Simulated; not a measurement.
## MnSe in P4/nmm, not its usual structure: checking a spin model with pencil and paper

Task: from a short table of exchange couplings for MnSe in P4/nmm, not its usual structure, derive the molecular field and what follows from it.

Calculated with an electronic-structure code; PBEsol with U = 4 eV on Mn d; plane-wave spin-polarised DFT, collinear, default PAW files, exchange couplings from one run's states.

In doubt: warnings of the run leave room for a lower electronic state (in some of the runs), so energies may not be the lowest and differences between runs may mislead; couplings from runs with rigid moments are approximate, which bears on exchange couplings and what follows from them.

## 1. The structure

Symmetry: P4/nmm, No. 129, tetragonal system. The conventional cell has a = 3.613 Å, b = 3.613 Å, c = 6.246 Å, α = 90.00°, β = 90.00°, γ = 90.00°. Nearest to Mn lie 4 Se at 2.39 Å and 4 Mn at 2.55 Å. Nearest to Se lie 4 Mn at 2.39 Å. Farther neighbours and most contacts between anions are not listed.

## 2. What the run gave

input.yaml

```yaml
crystal:
  lattice:
    - [3.613289, 0.0, 0.0]
    - [0.0, 3.613289, 0.0]
    - [0.0, 0.0, 6.246356]
  atoms:
    - { symbol: Mn, position: [0.0, 0.0, 0.0], spin: 3.8 }
    - { symbol: Mn, position: [0.5, 0.5, 0.0], spin: -3.8 }
    - { symbol: Se, position: [0.5, 0.0, 0.750317] }
    - { symbol: Se, position: [0.0, 0.5, 0.249683] }
magnetization:
  spin_polarized: true
kpoints:
  mp_grid: { grid: [6, 6, 4] }
  band_path:
    path:
      - [0.0, 0.0, 0.0]
      - [0.0, 0.5, 0.0]
      - [0.5, 0.5, 0.0]
      - [0.0, 0.0, 0.0]
      - [0.0, 0.0, 0.5]
      - [0.0, 0.5, 0.5]
      - [0.5, 0.5, 0.5]
    npoints: 11
hamiltonian:
  xc: pbesol
  hubbard:
    sites: [{ species: Mn, l: d, u_eff: 4.0, starting_ns: occupation_matrices }]
    projectors: ortho-atomic
scf:
  occupations: { method: fermi_dirac, width: 0.05 }
  lower_state_search: "off"
output:
  write_bands: true
  eigenstates:
    nscf_kmesh: { grid: [6, 6, 4] }
    top_band: c46
    exchange_couplings: { magnetic: [{ species: Mn }] }
checkpoint:
  read: ground.run
```

Run with:

```
> dft run input.yaml --threads 4 --pin off --max-ram 8192MiB --backend cpu --events-out ev --progress --plain --runs-dir out
```

Numbers of over 12 decimals in the logs are rounded to 6 here.

What it wrote:

```text
[...]
k-point 1 ↑: bands = [... 27 lower, 7.6617, 8.5922, 9.7003, 9.7003, 11.7330, 11.8733, 12.4764, 13.2541, ... 7 higher]
  k-point 2 ↑: bands = [... 27 lower, 7.7162, 7.9519, 9.6498, 9.6498, 11.8220, 11.9580, 12.4765, 13.5052, ... 7 higher]
  k-point 29 ↓: bands = [... 27 lower, 6.6597, 6.9835, 6.9835, 7.0733, 11.2669, 11.2669, 12.4154, 12.4488, ... 7 higher]
Occupation matrices written to <dir>
[key lines of the parts left out:]
SCF converged after 15 iterations
Magnetization: -0.0000 μB (31.0000 up, 31.0000 down)
Free energy (F): -18583.063441 eV
Fermi energy:    10.400928 eV
```

The job ended after 2.1 min (4 threads of Arm Neoverse V1, shared host; peak memory 1.7 GiB; 8.1 min of CPU time).

This run about the antiferromagnetic state, at constrained moments, gave the couplings below. The convention is E = −Σ J_ij e_i·e_j over ordered pairs of unit vectors, so every pair counts twice and J > 0 favours parallel moments. The Mn atoms that carry the moments see the same couplings, so one of them stands for all; s is +1 for neighbours whose moment is parallel in this state and −1 for opposed ones.

| distance (Å) | neighbours z | s | J (meV) |
| --- | --- | --- | --- |
| 2.55 | 4 | -1 | -75.8 |
| 3.61 | 4 | +1 | -33.3 |
| 5.11 | 4 | +1 | 0.53 |
| 5.71 | 8 | -1 | -1.56 |

Shells beyond 5.71 Å are left out: from this cut on the running sum stays, over the next shells, within 2.5 % of the sum out to 10.5 Å, so closeness to the program's value is partly built in; the exercise shows the formula.

## 3. The molecular field

Replace the neighbours of one spin by their thermal mean, ⟨e_j⟩ = s_j m ẑ. Since each pair enters the energy twice, the spin feels E = −h e_z with h = 2 J₀ m and J₀ = Σ z s J. A classical unit vector in this field has m = L(h/k_BT), and the Langevin function starts as L(x) ≈ x/3. A solution with m ≠ 0 first appears where 2 J₀/(3 k_BT) = 1.

| distance (Å) | z × s × J | term (meV) | running J₀ (meV) | 2 J₀/3k_B (K) |
| --- | --- | --- | --- | --- |
| 2.55 | 4 × (-1) × (-75.8) | 303 | 303 | 2346 |
| 3.61 | 4 × (+1) × (-33.3) | -133 | 170 | 1315 |
| 5.11 | 4 × (+1) × (0.53) | 2.12 | 172 | 1332 |
| 5.71 | 8 × (-1) × (-1.56) | 12.5 | 185 | 1428 |

With k_B = 0.08617 meV/K: T = 2 × 184.6 / (3 × 0.08617) = 1428 K. The program, summing all shells, gives 1428 K.

## 4. A check against total energies

The energy of a collinear order is −Σ z s J a spin, with the signs s of that order. Summed by program over every pair out to 10.5 Å, against the free energies of self-consistent runs at a smearing of 0.05 eV (meV a magnetic atom, above «antiferro +−»; q in fractions of the reciprocal vectors of the smallest cell):

| typed order | from the couplings | self-consistent | largest moment (μB) |
| --- | --- | --- | --- |
| antiferro q=(0,0,1/2) +−−+ | 1.15 | 1.35 | 3.78 |
| antiferro q=(1/2,1/2,1/2) +−+− | 45.8 | 202 | 3.83 |
| antiferro q=(1/2,1/2,0) +−+− | 47.4 | 203 | 3.83 |
| antiferro q=(0,1/2,0) +−+− | 184 | 273 | 3.85 |
| ferro ++ | 634 | 712 | 3.76 |

## 5. What came out

```json
{"J₀ from the table": "185 meV", "mean-field temperature by hand": "1428 K", "mean-field temperature of the program": "1428 K"}
```

The table gives J₀ = 185 meV and a mean-field temperature of 1428 K, 0.027 % from the program's value. Summed by distance, the neighbours at 2.55 Å support the order most, with 303 meV. The negative terms, 1 of 4, work against the order and lower J₀ by 133 meV together. The couplings miss the energies of the other orders by up to 77 %; leaving out the last 1 Å of pairs moves the sums by up to 0.774 meV. Couplings as large as those listed do not join the spins in all three directions, so the real order hangs on weaker ones, and an isotropic model of layers or chains alone would not order above 0 K. Fluctuations lower the estimate: 326 K by Tyablikov, against 1428 K in mean field.

Caveats: In sibling runs with other settings (the kind of rotation, the Hubbard U, the functional and Hund's J; 2 of 7 at rigid moments) the mean-field temperature, where this order stays the lowest by its couplings, runs from 1293 to 1973 K; it is not, or not firmly, in 2 (U = 0 and U = 4.7 eV, J = 0.7 eV on Mn d). This exercise is set only for crystals whose listed pairs give the program's mean-field value within 4 %, so that agreement is no test of the method. Temperatures are for classical spins of fixed length. The cell is a computed entry of a database, at its computed volume; whether it is the phase that this substance takes at low temperature was not checked, so the results belong to this structure alone. Left out of this account: 10 Monte Carlo runs that failed a check (kept pairs that miss the full mean field or do not join the spins in all directions, a cold end out of equilibrium, or a doubtful anisotropy). The program's own search for lower states was off in the run that this rests on.

[Logs and program files are shortened in this print: banners, set-up blocks, solver, clock and traceback lines can be left out without a mark of their own.]

[Logs are printed without paths, hosts, clocks, repeated set-up lines and the standing remarks that a program may print on its own settings, such as how far it seeks lower states.]

[Hosts, paths, dates, database ids (printed as entryN), source tags and the programs' standing remarks are cut or masked in the printed files.]

[Where a cell is said to come from a database of computed structures, the database is the Materials Project.]
